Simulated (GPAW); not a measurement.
# Dielectric function of zinc-blende BAs with a bootstrap long-range kernel, at zero frequency and below the direct edge

## Problem

Boron arsenide in the zinc-blende structure conducts heat exceptionally well, which makes it interesting as a substrate for devices that also handle light. Their design needs the refractive index, and hence the dielectric function. The random-phase approximation (RPA) leaves out the attraction between the excited electron and its hole. A simple repair is an exchange-correlation kernel −α/q², which mimics this attraction by moving absorption strength to lower energy. The bootstrap condition fixes α from the dielectric response itself.

| quantity | symbol | value | unit | origin |
| --- | --- | --- | --- | --- |
| origin of the cell | cell | measured (diffraction) | – | structure |
| k-point mesh of the calculation | k | 16×16×16 | – | setting of the run |
| cutoff for local fields | E_LF | 60 | eV | setting of the run |
| Lorentzian broadening of the spectrum | η | 0.1 | eV | setting of the run |
| least direct gap on the mesh, scissors shift included | E_g^dir | 4.271 | eV | computed [1] |
| scissors shift in both calculations | Δ | 1 | eV | chosen condition |
| static RPA dielectric constant with local fields | ε_RPA(0) | 8.234 | – | computed [2] |
| photon energy below the edge | E_b | 2.978 | eV | chosen condition |
| RPA ε₁ there | ε_RPA(E_b) | 10.22 | – | computed [2] |
| static constant without local fields (independent particles) | ε_IP(0) | 8.731 | – | computed [2] |

[1] Computed: GPAW 26.7.0, DFT, LDA, plane-wave PAW (GPAW data sets), scalar-relativistic, bands on a dense mesh at fixed density.

[2] Computed: GPAW 26.7.0, DFT, LDA, plane-wave PAW (GPAW data sets), scalar-relativistic, linear-response TDDFT, optical limit.

The chosen photon energy E_b lies below the least direct gap. The gap of BAs is indirect and smaller, but absorption across it needs phonons, which this fixed-lattice response does not contain.

1. Find the static dielectric constant with the kernel, first by taking the independent-particle constant equal to the RPA one, then with the two kept apart.
2. Find α and the static rise over the RPA.
3. Find the dielectric function and the refractive index at E_b.
4. Decide whether this kernel can bind an exciton below the direct edge.

## Solution

### The kernel acting on the macroscopic response

Let χ̄ be the response without the long-range Coulomb term v₀ = 4π/q². The macroscopic dielectric function is then ε = 1 − v₀χ̄₀₀. Adding a kernel f to the RPA response gives

χ̄ = χ̄_RPA + χ̄_RPA f χ̄

The first approximation is to let f = −α/q² act only on the head, the element with both reciprocal-lattice vectors zero. The equation for the head then closes on itself, 1/χ̄ = 1/χ̄_RPA − f, and

ε − 1 = (ε_RPA − 1) / [1 − (α/4π)(ε_RPA − 1)]

The local fields of the RPA remain inside ε_RPA. The second approximation is the bootstrap choice f = ε⁻¹(0)/χ₀(0), used at all frequencies. With x = ε_RPA(0) − 1 and x₀ = ε_IP(0) − 1 it reads

α/4π = 1/[ε(0) x₀]

Inserting this in the static formula gives a quadratic equation:

x₀ε² − (x + x₀ + x x₀)ε + x = 0

The product of its roots is x/x₀, which is below one here, so the larger root is the physical one.

### The static constant

The two susceptibilities are

x = 8.234 − 1 = 7.234

x₀ = 8.731 − 1 = 7.731

If x₀ is replaced by x, the quadratic becomes (ε − 1)² = εx, with the root

ε⁽¹⁾(0) = 1 + x/2 + √(x²/4 + x)

= 1 + 7.234/2 + √20.32 = 1 + 7.234/2 + 4.507 = 9.124

With x₀ kept, the linear coefficient is

b = 7.234 + 7.731 + 7.234 × 7.731 = 70.89

and the larger root is

ε(0) = [b + √(b² − 4x x₀)]/(2x₀)

= [70.89 + √(70.89² − 223.7)]/(2 × 7.731)

= (70.89 + 69.29)/(2 × 7.731) = 9.066

### Kernel strength and static rise

α = 4π/[ε(0) x₀] = 4π/(9.066 × 7.731) = 0.179

δε = 9.066 − 8.234 = 0.832

The kernel therefore raises the static constant by about 10 %. Dividing the quadratic by x₀ε shows what sets this rise:

δε = (x/x₀)[1 − 1/ε(0)]

For a large dielectric constant the rise tends to x/x₀, here 0.936. It would tend to a full unit only if local fields were negligible. The remaining factor takes off about a ninth.

### Below the direct edge

The same α is now used at E_b = 2.978 eV. The formula holds for the complex dielectric function. The direct edge is 1.293 eV away, much more than the broadening of 0.1 eV, so the real part alone is inserted; a small imaginary part would enter only in second order.

(α/4π)[ε_RPA(E_b) − 1] = 0.179 × (10.22 − 1)/(4π) = 0.1313

ε(E_b) = 1 + (10.22 − 1)/(1 − 0.1313)

= 1 + (10.22 − 1)/0.8687 = 11.61

The rise is 1.39, or about 14 %. It exceeds the static rise because it grows roughly as the square of the RPA susceptibility at fixed α. With absorption neglected, the refractive index is

n(E_b) = √11.61 = 3.407

### No bound exciton from this kernel

A bound exciton would appear as a pole, where the denominator of the formula vanishes. This requires

ε_c = 1 + 4π/α = 1 + 4π/0.179 = 71.2

That is about seven times the RPA value at E_b. At a three-dimensional band edge ε_RPA stays finite instead of diverging, so a kernel this weak is not expected to bind a pair.

This is a limit of the model, not evidence that BAs has no excitons. A single static α cannot produce the series of weakly bound states expected below a direct edge in a three-dimensional semiconductor. The excitons of the indirect gap carry finite momentum and lie outside this optical-limit formula altogether.

### Comparison with the full matrix

| quantity | estimate | reference | unit | estimate less reference |
| --- | --- | --- | --- | --- |
| static constant, against the full matrix solution with the kernel on all reciprocal-lattice vectors | 9.066 | 9.073 (a) | – | −0.0070 (−0.1 %) |
| static constant with ε₀ ≈ ε_RPA, same reference | 9.124 | 9.073 (a) | – | +0.051 (+0.6 %) |
| rise over the RPA | 0.832 | 0.839 (a) | – | −0.0070 (−0.8 %) |
| ε₁ below the edge | 11.61 | 11.62 (a) | – | −0.010 (−0.1 %) |

(a) Full calculation, as in [2].

The reference is a computed linear-response result on the same LDA bands with the same scissors shift. It tests the head-only algebra, not whether the bootstrap kernel describes real BAs. Even the close agreement in the static constant flatters the formula, since most of that number is the RPA input. The rise is the fairer test, and it comes out 0.8 % low.

The sign and size of this miss can be argued. Local fields lower the static constant from 8.731 to 8.234, a reduction of 0.497. In the full matrix, a kernel −α/|q+G|² also weakens the Coulomb interaction at finite reciprocal-lattice vectors G by the fraction α/4π, roughly 1.4 %. Restoring that share of the reduction adds roughly 0.007, which is the observed difference. At E_b the difference is one unit in the last printed digit, within reach of the rounding of α, and carries no physical message.

Setting x₀ equal to x makes the kernel too strong. The rise is then 0.890 instead of the full calculation's 0.839, about 6 % too large. Keeping the independent-particle constant in the kernel removes most of this error.

### The input that limits the accuracy

The limiting input is the RPA dielectric function, which depends on the LDA bands and on the chosen scissors shift of 1 eV. A larger shift raises the transition energies and lowers the susceptibilities.

If x and x₀ both grow by a tenth, ε(0) grows by about 0.7, while the static rise changes by only about 0.01. The correction is thus much less sensitive than the total. At E_b, with α fixed, an error in ε_RPA is passed on enlarged by about a third. A tenth more α increases the rise there by about 12 %. If the susceptibilities at zero frequency and at E_b grow by the same factor, however, α falls nearly as the inverse square, and the rise at E_b stays almost unchanged.

Measured cost of this study's runs, whether or not they are used above (GPAW, LDA, BAs, 2 atoms, cutoff 450 eV), all on 1 thread of Intel Xeon at 2.80GHz (Skylake/Cascade Lake), shared host:

| run | k-mesh | local-field cutoff | runs | wall time |
| --- | --- | --- | --- | --- |
| SCF | 8×8×8 | – | 1 | 10 s |
| states at fixed density | 16×16×16 | – | 1 | 71 s |
| dielectric function | 16×16×16 | 60 eV | 2 | 19 to 20 s each |

Each time is that of one step. Some steps read the files of earlier runs, which need not all be listed here.

[Starting structures of one or more of these runs were taken from the Crystallography Open Database.]
